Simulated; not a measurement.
**Screening in CuCl (Nantokite)**

Aim: the electronic dielectric constant of CuCl (Nantokite) by perturbation theory, a sum over states and the RPA step of G0W0.

Method: linear response on PBE, plane waves, PAW.

The database entry behind the starting cell differs from later determinations by our own check (0.1 to 0.3 % short, probably kX units), so it need not match the best structure at ambient conditions.

In doubt: one-shot GW on d or f shells is unsure (step 4), so the values of those runs are not to be relied on.

**1. Set-up**

It takes space group F-43m (No. 216, cubic). The conventional cell has a = 5.406 Å, b = 5.406 Å, c = 5.406 Å, α = 90.00°, β = 90.00°, γ = 90.00°. Cu has 4 Cl at 2.34 Å nearest. Nearest to Cl lie 4 Cu at 2.34 Å. Farther neighbours and most contacts between anions are not listed.

Structure file:

```cif
data_structure
_symmetry_space_group_name_H-M 'F-43m'
_symmetry_Int_Tables_number 216
_cell_length_a 5.4057
_cell_length_b 5.4057
_cell_length_c 5.4057
_cell_angle_alpha 90.000
_cell_angle_beta 90.000
_cell_angle_gamma 90.000
_cell_volume 157.96
loop_
_atom_site_label
_atom_site_type_symbol
_atom_site_symmetry_multiplicity
_atom_site_Wyckoff_symbol
_atom_site_fract_x
_atom_site_fract_y
_atom_site_fract_z
_atom_site_occupancy
Cu1 Cu 4 a 0.00000 0.00000 0.00000 1
Cl1 Cl 4 d 0.25000 0.25000 0.75000 1
```

The cell and positions come from the Crystallography Open Database and are kept as given unless a step says otherwise.

**2. Response to a homogeneous field**

ε∞ sets how strongly the crystal screens. Perturbation theory gives it with local fields and without a sum over empty bands.

This step: dielectric response by perturbation theory, PBE, plane waves, PAW; PAW set soft_1.

The input, input.yaml:

```yaml
crystal:
  lattice:
    - [0.0, 2.70285, 2.70285]
    - [2.70285, 0.0, 2.70285]
    - [2.70285, 2.70285, 0.0]
  atoms:
    - { symbol: Cu, position: [0.0, 0.0, 0.0] }
    - { symbol: Cl, position: [0.25, 0.25, 0.25] }
kpoints:
  mp_grid: { grid: [6, 6, 6] }
hamiltonian:
  xc: pbe
  pseudopotentials: { kind: paw, paw: { folder: soft_1 } }
scf:
  occupations: { method: fixed }
dielectric: {}
```

The run is started by

```
$ dft run input.yaml --threads 3 --pin off --max-ram 92160MiB --backend cuda --events-out ev --progress --plain --runs-dir out --devices 1 --max-vram 13GiB
```

Numbers of over 12 decimals in the logs are rounded to 6 here.

The program printed:

```text
GPUs: using 1 of 1 available (devices: 1).
Engine: dft, x86_64-unknown-linux-gnu
Pseudopotentials: kind: paw
Pseudopotential: Cu, paw, valence charge 19, recommended cutoff 420 eV (normal), soft_1/Cu.paw
Pseudopotential: Cl, paw, valence charge 7, recommended cutoff 420 eV (normal), soft_1/Cl.paw
Functional definition: PBE
  parameter kappa = 0.804
  parameter beta = 0.066725
  exchange = pbe_x(kappa = kappa, mu = beta*pi^2/3)
  correlation = pbe_c(beta = beta)
device memory: the entry about to start is reckoned to put 1.0 GiB on a device that reports 61.4 GiB free (of which the cap on the GPU budget leaves the run 13.0 GiB)
GPU FFT provider: cuFFT
GPU libraries: cuBLAS 13.8.2, cuFFT 12.4.0, cuSOLVER 12.3.4
Crystal: 2 atoms, lattice volume = 39.491 Å³
Basis set: ecut = 420 eV, 749 PW (Γ), exchange–correlation on 54×54×54 points (8 copies of the dense FFT grid, shifted against one another)
Bands: 17, of which v1, the nominal top of the filled ones, is band 13 counted from 1 (12 counted from 0)
Symmetry: 24 space group operations
k-points: 46 of 216 (irreducible under 4 space group operations, time reversal used)
Non-local potential: Cu, projectors of the file, l = 0: 3, l = 1: 2, l = 2: 3, l = 3: 1
Non-local potential: Cl, projectors of the file, l = 0: 2, l = 1: 2, l = 2: 1
PAW form: soft (Blöchl's): semilocal exchange-correlation on the pseudo side does not see the compensation charge
PAW one-centre angular grid: Cu, 590 points (default); XC on 64 Gauss nodes
PAW one-centre angular grid: Cl, 110 points (default); XC on 64 Gauss nodes
Initial density: superposition of atomic densities (chi_scale 0.1, normalization cell, long waves kept (reshape's long-wave potential 0.00 eV rms))
Initial wavefunctions: pseudopotential atomic-orbital guess
GPU buffer pool allocated for 19683 grid points (all kernels)
GPU transforms: local potential and band sums: pruned to the plane-wave sphere, on 25×25×25
Functional: x = pbe(κ = 0.804, μ = 0.219515), c = pbe(β = 0.066725)
SCF iter   1: F=—  HF=-7706.286283 eV  |F-HF|=—  |Δ(HF+E_count)|=         —  Δρ=1.01e-1  dr2=3.36e0  ethr=3.10e-3  ⟨swp⟩=5.0  Hψ=3498  notcnv=0  defer=84
preconditioner: auto → none  [insulator: Δε(μ)=1.816 eV  Ē_g=11.499 eV  n_scr=14 (ndim 8)  ℏωp=25.1 eV  f_vac=0.098  ε∞_Penn≈5.8]
SCF iter   2: F=—  HF=-7706.579071 eV  |F-HF|=—  |Δ(HF+E_count)|=   2.93e-1  Δρ=1.71e-1  dr2=6.80e0  ethr=3.10e-3  ⟨swp⟩=3.8  Hψ=2186  notcnv=0  defer=72  recentre
SCF iter   3: F=—  HF=-7705.473689 eV  |F-HF|=—  |Δ(HF+E_count)|=    1.11e0  Δρ=2.80e-2  dr2=2.79e-1  ethr=3.10e-3  ⟨swp⟩=2.9  Hψ=1964  notcnv=0  defer=81
SCF iter   4: F=—  HF=-7705.422859 eV  |F-HF|=—  |Δ(HF+E_count)|=   5.08e-2  Δρ=1.08e-2  dr2=1.46e-2  ethr=1.07e-3  ⟨swp⟩=2.4  Hψ=1459  notcnv=0  defer=86
SCF iter   5: F=—  HF=-7705.436919 eV  |F-HF|=—  |Δ(HF+E_count)|=   1.41e-2  Δρ=8.52e-3  dr2=1.40e-2  ethr=5.60e-5  ⟨swp⟩=2.0  Hψ=1480  notcnv=0  defer=90
SCF iter   6: F=—  HF=-7705.437471 eV  |F-HF|=—  |Δ(HF+E_count)|=   5.53e-4  Δρ=1.85e-3  dr2=6.70e-4  ethr=5.39e-5  ⟨swp⟩=2.0  Hψ=1079  notcnv=0  defer=90
SCF iter   7: F=—  HF=-7705.437464 eV  |F-HF|=—  |Δ(HF+E_count)|=   7.46e-6  Δρ=2.21e-4  dr2=9.92e-6  ethr=2.58e-6  ⟨swp⟩=2.5  Hψ=1009  notcnv=0  defer=28
SCF iter   8: F=—  HF=-7705.437379 eV  |F-HF|=—  |Δ(HF+E_count)|=   8.50e-5  Δρ=2.70e-5  dr2=1.95e-7  ethr=3.82e-8  ⟨swp⟩=2.5  Hψ=1237  notcnv=0
SCF iter   9: F=—  HF=-7705.437376 eV  |F-HF|=—  |Δ(HF+E_count)|=   2.97e-6  Δρ=4.80e-6  dr2=7.21e-9  ethr=7.51e-10  ⟨swp⟩=2.2  Hψ=1143  notcnv=0
SCF iter  10: F=—  HF=-7705.437376 eV  |F-HF|=—  |Δ(HF+E_count)|=   1.66e-9  Δρ=3.82e-7  dr2=4.99e-11  ethr=1.00e-12  ⟨swp⟩=3.1  Hψ=3759  notcnv=0
SCF iter  11: F=-7705.437376 eV  HF=-7705.437376 eV  |F-HF|=2.91e-11  |Δ(HF+E_count)|=  1.59e-10  Δρ=1.74e-7  dr2=7.70e-12  ethr=1.00e-12  ⟨swp⟩=3.0  Hψ=1652  notcnv=0
SCF 1 converged in 11 iterations: F = -7705.437376 eV  dr2 = 7.70e-12
  greatest PAW one-centre occupation: 1.000 electrons in one spin orbital (limit 2), on the Cu atom at site 0 (counted from 0), in its partial waves of l = 0
the response reads at least the filled bands of the reference SCF and the lowest empty band at each k-point, and that SCF's band table does not vouch for those bands. The notice of the band table in this run's record says why
device memory: the entry about to start is reckoned to put 0.3 GiB on a device that reports 61.4 GiB free (of which the cap on the GPU budget leaves the run 13.0 GiB)
NSCF: frozen V_eff on 1 k-points
device memory: the entry about to start is reckoned to put 0.3 GiB on a device that reports 61.4 GiB free (of which the cap on the GPU budget leaves the run 13.0 GiB)
NSCF: frozen V_eff on 1 k-points
device memory: the entry about to start is reckoned to put 0.1 GiB on a device that reports 61.4 GiB free (of which the cap on the GPU budget leaves the run 13.0 GiB)
device memory: the entry about to start is reckoned to put 0.7 GiB on a device that reports 61.4 GiB free (of which the cap on the GPU budget leaves the run 13.0 GiB)
DFPT response loops at Γ: preconditioner auto → none (the input reference at scf.mixing.eps_inf says where Resta's filter doesn't serve); β = 0.50; Broyden in place of MSR1
── the response to a field inside a basis, on 8×8×8 k-points: an SCF that follows is theirs, and a resumed run solves both again ──
device memory: the entry about to start is reckoned to put 0.2 GiB on a device that reports 59.7 GiB free (of which the cap on the GPU budget leaves the run 13.0 GiB)
GPU FFT provider: cuFFT
GPU libraries: cuBLAS 13.8.2, cuFFT 12.4.0, cuSOLVER 12.3.4
Bands: 14, of which v1, the nominal top of the filled ones, is band 13 counted from 1 (12 counted from 0)
k-points: 60
Initial density: handed on by an earlier stage of this run
Initial wavefunctions: pseudopotential atomic-orbital guess (no wavefunctions were taken with the density)
GPU buffer pool allocated for 19683 grid points (all kernels)
GPU transforms: band sums: pruned to the plane-wave sphere, on 25×25×25
Eigensolver: Dense (60 Hₖ)
SCF iter   1: F=—  HF=-7705.439107 eV  |F-HF|=—  |Δ(HF+E_count)|=         —  Δρ=3.28e-4  dr2=1.29e-5  ethr=1.00e-1
preconditioner: auto → none  [insulator: Δε(μ)=0.618 eV  Ē_g=7.914 eV  n_scr=14 (ndim 8)  ℏωp=25.1 eV  f_vac=0.144  ε∞_Penn≈11.0]
SCF iter   2: F=—  HF=-7705.439125 eV  |F-HF|=—  |Δ(HF+E_count)|=   1.79e-5  Δρ=1.06e-3  dr2=2.26e-4  ethr=4.95e-8
SCF iter   3: F=—  HF=-7705.439195 eV  |F-HF|=—  |Δ(HF+E_count)|=   7.03e-5  Δρ=1.14e-3  dr2=3.32e-4  ethr=4.95e-8
SCF iter   4: F=—  HF=-7705.439101 eV  |F-HF|=—  |Δ(HF+E_count)|=   9.46e-5  Δρ=3.88e-5  dr2=2.38e-7  ethr=4.95e-8
SCF iter   5: F=-7705.439101 eV  HF=-7705.439101 eV  |F-HF|=3.75e-9  |Δ(HF+E_count)|=   2.69e-8  Δρ=9.56e-6  dr2=1.72e-8  ethr=9.17e-10
SCF 1 converged in 5 iterations: F = -7705.439101 eV  dr2 = 1.72e-8
device memory: the entry about to start is reckoned to put 0.1 GiB on a device that reports 58.6 GiB free (of which the cap on the GPU budget leaves the run 13.0 GiB)
device memory: the entry about to start is reckoned to put 0.3 GiB on a device that reports 58.2 GiB free (of which the cap on the GPU budget leaves the run 12.9 GiB)
DFPT response loops at Γ: mixed as the last ones told, above
SCF converged after 11 iterations
Free energy (F): -7705.437376 eV
Harris-Foulkes:  -7705.437376 eV  (|F-HF|=2.91e-11)
Internal energy: -7705.437376 eV  (E = F + TS)
E sigma→0 (E₀):  -7705.437376 eV
Fermi energy:    7.295149 eV
--- Per-component energies (eV) ---
  E_band       = -520.943266
  E_kinetic    = 412.648061
  E_local      = -6313.208314  (includes V_loc(G=0)·N_el)
  E_nonlocal   = 938.297898
  E_hartree    = 2703.723712
  E_xc         = -173.911885
  E_vxc        = -202.236336  (∫ρ·V_xc dr)
  E_paw        = -2485.188141  (= ΣΔE_a)
  E_vpaw       = -763.893396  (= ΣTr[D̂ρ^β])
  E_aug_tail   = 0.001132  (compensation charges beyond the density's cutoff)
  E_ewald      = -2787.799838
  E_smearing   = -0.000000  (= −TS)
  E_closure    = 0.000000  (closes the sum)
  Σ components = -7705.437376   (vs F -7705.437376, Δ=0.00e0)
--- Band table (eV; the first three rows and the last of 46) ---
  k-point 0: bands = [... 9 lower, 5.7987, 7.2951, 7.2951, 7.2951, 7.8358, 13.9409, 13.9409, 13.9409]
  k-point 1: bands = [... 9 lower, 5.7865, 6.7649, 7.1695, 7.1695, 8.8397, 13.4527, 14.2585, 14.2585]
  k-point 2: bands = [... 9 lower, 5.8153, 6.1805, 6.8953, 6.8953, 9.9437, 13.5006, 14.4698, 14.4698]
  k-point 45: bands = [... 9 lower, 5.7853, 5.9870, 6.2613, 6.5542, 12.0010, 12.5606, 14.1908, 15.9412]
--- Dielectric response (ions clamped): 3 representative field directions + reference, inside a basis on a mesh of 512 k-points (Σ response iterations 15) ---
  ε∞ (high-frequency dielectric tensor):
        5.263943     0.000000     0.000000
        0.000000     5.263943     0.000000
        0.000000     0.000000     5.263943
  Born effective charges Z* (e; rows j = field, columns β = displacement):
    site 0:
         1.12324   -0.00000   -0.00000
         0.00000    1.12324    0.00000
         0.00000    0.00000    1.12324
    site 1:
        -1.12324    0.00000    0.00000
        -0.00000   -1.12324   -0.00000
        -0.00000   -0.00000   -1.12324
  Z* charge neutrality: 3.621e-4 e pre-enforcement
  solved inside a basis spanned on kpoints, on 8×8×8 k-points transformed towards the longest dipole: ε∞ is read to err by 1.3e-2, Z* by 2.0e-2 e (field_mesh: kpoints solves on kpoints); Z* is corrected for what the basis lacks
```

Wall time 21 s (1 × NVIDIA H100 80GB HBM3 (shared by 6 runs) with 3 threads of AMD EPYC 7R13 (Zen 3), shared host); peak memory 1.1 GiB; 21 s of CPU time.

Numbers from this step:

```
stated error of ε∞ : 0.013
```

One over ε∞ averages 0.19, somewhat under the quarter of exact exchange in PBE0.

High-frequency dielectric tensor:

```
5.26 0.00 0.00
0.00 5.26 0.00
0.00 0.00 5.26
```

Born effective charge (e), principal values of the symmetric part by kind of site:

| atom | atoms with these values | low | middle | high | mean |
| --- | --- | --- | --- | --- | --- |
| Cu1 | 1 | 1.12 | 1.12 | 1.12 | 1.12 |
| Cl2 | 1 | -1.12 | -1.12 | -1.12 | -1.12 |

In full for Cl2:

```
-1.12  0.00  0.00
 0.00 -1.12  0.00
 0.00  0.00 -1.12
```

**3. Independent-particle spectrum**

The independent-particle spectrum shows where the oscillator strength lies, before excitons and local fields.

This step: independent-particle optics on PBE, plane waves, PAW; PAW set soft_1.

input.yaml, the sections that differ from step 2:

```yaml
kpoints:
  mp_grid: { grid: [8, 8, 8] }
scf:
  occupations: { method: fixed }
  n_extra_bands: 27
output:
  optics: { e_range: [0, 25], de: 0.1, sigma: 0.2 }
# crystal, hamiltonian: as in step 2
# dielectric: removed
```

The program printed:

```text
[...]
GPUs: using 1 of 1 available (devices: 1).
[...]
GPU FFT provider: cuFFT
GPU libraries: cuBLAS 13.8.2, cuFFT 12.4.0, cuSOLVER 12.3.4
Crystal: 2 atoms, lattice volume = 39.491 Å³
Basis set: ecut = 420 eV, 749 PW (Γ)
Bands: 40, of which v1, the nominal top of the filled ones, is band 13 counted from 1 (12 counted from 0)
[... 1 set-up line as in the run before ...]
[...]
k-points: 29 of 512 (time reversal used)
[...]
GPU buffer pool allocated for 19683 grid points (all kernels)
[...]
SCF iter   1: F=—  HF=-7706.288181 eV  |F-HF|=—  |Δ(HF+E_count)|=         —  Δρ=1.01e-1  dr2=3.35e0  ethr=3.10e-3  ⟨swp⟩=3.8  Hψ=4055  notcnv=0  defer=721
[...]
SCF iter  11: F=-7705.438248 eV  HF=-7705.438248 eV  |F-HF|=9.09e-13  |Δ(HF+E_count)|=  1.27e-11  Δρ=8.01e-8  dr2=1.78e-12  ethr=1.00e-12  ⟨swp⟩=9.1  Hψ=7606  notcnv=0
SCF 1 converged in 11 iterations: F = -7705.438248 eV  dr2 = 1.78e-12
[...]
Optics k sum: 0 of 29 k-points
Optics k sum: 2 of 29 k-points
[...]
Optics k sum: 29 of 29 k-points
[...]
SCF converged after 11 iterations
Free energy (F): -7705.438248 eV
[...]
Internal energy: -7705.438248 eV  (E = F + TS)
E sigma→0 (E₀):  -7705.438248 eV
Fermi energy:    7.293291 eV
[...]
--- Band table (eV; the first three rows and the last of 29) ---
  k-point 0: bands = [... 9 lower, 5.7969, 7.2933, 7.2933, 7.2933, 7.8351, 13.9404, 13.9404, 13.9404, ... 23 higher]
  k-point 1: bands = [... 9 lower, 5.7879, 6.9217, 7.2201, 7.2201, 8.4989, 13.6083, 14.1394, 14.1394, ... 23 higher]
  k-point 2: bands = [... 9 lower, 5.7886, 6.4516, 7.0364, 7.0364, 9.4948, 13.3035, 14.4425, 14.4425, ... 23 higher]
  k-point 28: bands = [... 9 lower, 5.7047, 5.9723, 6.1717, 6.5041, 12.3308, 12.4976, 14.6883, 15.0641, ... 23 higher]
```

It took 18 s on 1 × NVIDIA H100 80GB HBM3 (shared by 6 runs) with 3 threads; peak memory 1.2 GiB; 18 s of CPU time.

Numbers from this step:

- ε∞ without local fields (xx, yy, zz): 5.590, 5.590, 5.590
- electrons in the f-sum (xx, yy, zz): 10.78, 10.78, 10.78
- bands in the explicit sum (the static value is completed to all bands): 40

The sum gives ε∞ = 5.59 without local fields.

The ε₂, xx=yy=zz has structure finer than the step of the table below, so its rows give means over 1 eV, whole bins alone (the curve runs from 0 to 25 eV). Peaks (eV: height): 6.2: 5.30, 8.6: 5.95, 12.1: 4.56.

Independent particles, no local fields, Gaussian width 0.2 eV. The ε₂, xx=yy=zz by photon energy; means over each step:

| photon energy (eV) | ε₂, xx=yy=zz |
| --- | --- |
| 1 | 0.955 |
| 2 | 0.876 |
| 3 | 1.09 |
| 4 | 1.54 |
| 5 | 2.68 |
| 6 | 4.56 |
| 7 | 4.23 |
| 8 | 5.59 |
| 9 | 5.09 |
| 10 | 3.74 |
| 11 | 2.94 |
| 12 | 3.46 |
| 13 | 1.94 |
| 14 | 1.42 |
| 15 | 1.15 |
| 16 | 1.04 |
| 17 | 0.942 |
| 18 | 0.922 |
| 19 | 0.806 |
| 20 | 0.622 |
| 21 | 0.437 |
| 22 | 0.383 |
| 23 | 0.332 |
| 24 | 0.221 |

The loss function, xx=yy=zz has structure finer than the step of the table below, so its rows give means over 1 eV, whole bins alone (the curve runs from 0 to 25 eV). Peaks (eV: height): 18.4: 1.53, 21.0: 2.29, 23.2: 2.22.

Independent particles, no local fields, Gaussian width 0.2 eV. The loss function, xx=yy=zz by photon energy; means over each step:

photon energy (eV), loss function, xx=yy=zz and a bar:
```
        1       0.03 
        2       0.04 
        3       0.04 
        4       0.05 
        5       0.07 #
        6       0.10 #
        7       0.13 #
        8       0.15 ##
        9       0.20 ##
       10       0.27 ###
       11       0.34 ####
       12       0.27 ###
       13       0.42 #####
       14       0.61 ########
       15       0.83 ###########
       16       0.96 #############
       17       1.05 ##############
       18       1.11 ###############
       19       1.22 #################
       20       1.61 ######################
       21       2.15 ##############################
       22       1.97 ###########################
       23       2.01 ############################
       24       1.33 ##################
```

**4. RPA screening from the G0W0 run**

G0W0 replaces the xc potential by the self-energy, built once from these orbitals. Only a window of levels is corrected, while the sums run over the empty bands that the input names. This step takes PAW set soft_1 files.

This step: G0W0 on PBE, plane waves, PAW; PAW set soft_1.

input.yaml, the sections that differ from step 3:

```yaml
kpoints:
  mp_grid: { grid: [6, 6, 6] }
scf:
  occupations: { method: fixed }
gw:
  n_empty_bands: 253
  ecut_chi: 200.0
  qp_bands: [v2, c2]
  qp_kpoints: band_edges
  screening: { model: contour_deformation }
# crystal, hamiltonian: as in step 3
# output: removed
```

The program printed:

```text
GPUs: using 1 of 1 available (devices: 1).
[...]
GPU FFT provider: cuFFT
GPU libraries: cuBLAS 13.8.2, cuFFT 12.4.0, cuSOLVER 12.3.4
Crystal: 2 atoms, lattice volume = 39.491 Å³
Basis set: ecut = 420 eV, 749 PW (Γ)
Bands: 17, of which v1, the nominal top of the filled ones, is band 13 counted from 1 (12 counted from 0)
[... 1 set-up line as in the run before ...]
[...]
k-points: 16 of 216 (time reversal used)
[...]
9    15     11.8519    -9.3425    -4.5642   -14.3501  0.7117    12.3813    12.2953  root ?
    12    12      6.1874   -44.2505     8.4008   -34.9663  0.6138     5.4447     5.3040  root ?
    12    13      6.1874   -44.2505     8.4008   -34.9663  0.6138     5.4447     5.3040  root ?
    12    14     10.7171   -10.8876    -3.1862   -14.2602  0.7225    10.9096    10.9035  root
    12    15     11.7349   -10.9217    -4.3772   -15.7500  0.7083    12.2806    12.1861  root ?
[key lines of the parts left out:]
SCF converged after 9 iterations
Free energy (F): -7705.437389 eV
Fermi energy:    7.295046 eV
```

It took 24 s on 1 × NVIDIA H100 80GB HBM3 (shared by 6 runs) with 3 threads; peak memory 1.3 GiB; 32 s of CPU time.

Numbers from this step:

```yaml
bands_summed: 266
rpa_eps_infinity_on_this_mesh_eigenvalues: 7.162, 7.162, 7.162
plane_waves_in_the_screening_matrix: 259
g0w0_gap_on_the_mesh: 1.608 eV
k_of_the_valence_top: 0, 0, 0
k_of_the_conduction_bottom: 0, 0, 0
starting_gap_on_the_mesh: 0.5408 eV
least_direct_g0w0_gap_on_the_computed_points: 1.608 eV
```

The gap on the mesh goes from 0.54 eV to 1.61 eV, a correction of +1.07 eV. The program marks an edge row as in doubt. Between the two edge states, bare exchange in place of the xc potential would open the gap by 12.10 eV, and correlation takes back 11.03 eV.

Mean over the mesh in bins of 0.25 1/Å. The static inverse dielectric function, diagonal by length of q+G:

| length of q+G (Å⁻¹) | static inverse dielectric function, diagonal |
| --- | --- |
| 0.34 | 0.248 |
| 0.49 | 0.274 |
| 0.77 | 0.337 |
| 1.00 | 0.394 |
| 1.21 | 0.446 |
| 1.48 | 0.511 |
| 1.75 | 0.575 |
| 2.01 | 0.636 |
| 2.26 | 0.690 |
| 2.51 | 0.736 |
| 2.77 | 0.776 |
| 3.02 | 0.810 |
| 3.27 | 0.837 |
| 3.51 | 0.860 |
| 3.75 | 0.880 |
| 4.00 | 0.898 |
| 4.25 | 0.913 |
| 4.50 | 0.926 |
| 4.75 | 0.937 |
| 5.01 | 0.947 |
| 5.25 | 0.955 |
| 5.50 | 0.962 |
| 5.75 | 0.967 |
| 6.00 | 0.972 |
| 6.25 | 0.977 |
| 6.50 | 0.980 |
| 6.75 | 0.983 |
| 7.00 | 0.986 |
| 7.18 | 0.988 |

**5. The values together**

Times are wall times on 1 × NVIDIA H100 80GB HBM3 (shared by 6 runs) with 3 threads of AMD EPYC 7R13 (Zen 3), shared host, good to a factor of about two.

| method | mesh | ε∞, low | middle | high | mean | time |
| --- | --- | --- | --- | --- | --- | --- |
| perturbation theory (local fields and xc kernel) | 6×6×6 (response on 512 points) | 5.26 | 5.26 | 5.26 | 5.26 | 21 s |
| sum over states (no local fields) | 8×8×8 | 5.59 | 5.59 | 5.59 | 5.59 | 18 s |
| RPA with local fields, on the GW mesh | 6×6×6 | 7.16 | 7.16 | 7.16 | 7.16 | 24 s |

**6. Outcome**

| Item | Value |
| --- | --- |
| perturbation theory (local fields and xc kernel) | 5.26, 5.26, 5.26 |
| sum over states (no local fields) | 5.59, 5.59, 5.59 |
| RPA with local fields, on the GW mesh | 7.16, 7.16, 7.16 |

Mean Born effective charge: Cu1 1.12, Cl2 -1.12 e. Distinct peaks of the ε₂, xx=yy=zz stand at 6.2, 8.6 and 12.1 eV; the one at 8.6 eV is strongest. Distinct peaks of the loss function, xx=yy=zz stand at 18.4, 21.0 and 23.2 eV; the one at 21 eV is strongest. The sum without local fields gives 5.59 in the mean against 5.26 by perturbation theory; local fields lower ε∞ and the xc kernel gives part of it back, though the sum also carries the error of its own mesh. The RPA values on the 6×6×6 mesh average 1.36 times those of perturbation theory (means 7.16 and 5.26). Without the xc kernel RPA should lie a little lower; it lies higher here. Perturbation theory sums its response on a denser mesh of its own, so the coarser sum of the GW run is the likely cause. PBE usually puts the gap too low, which tends to raise ε∞. Ions are clamped, so the lattice part of the static constant is not in these numbers.

[Paths, hosts, dates, memory and timing lines, banners, echoed tables and standing remarks are left out of the program output.]

[Logs are printed without paths, hosts, clocks, repeated set-up lines and the standing remarks that a program may print on its own settings, such as how far it seeks lower states.]

[Runs of the session that timed out or met a known fault of the program may be left out.]

[Cells called generated may have been cut or substituted from an entry of the Crystallography Open Database or the Materials Project.]

[Hosts, paths, dates, database ids (printed as entryN), source tags and the programs' standing remarks are cut or masked in the printed files.]
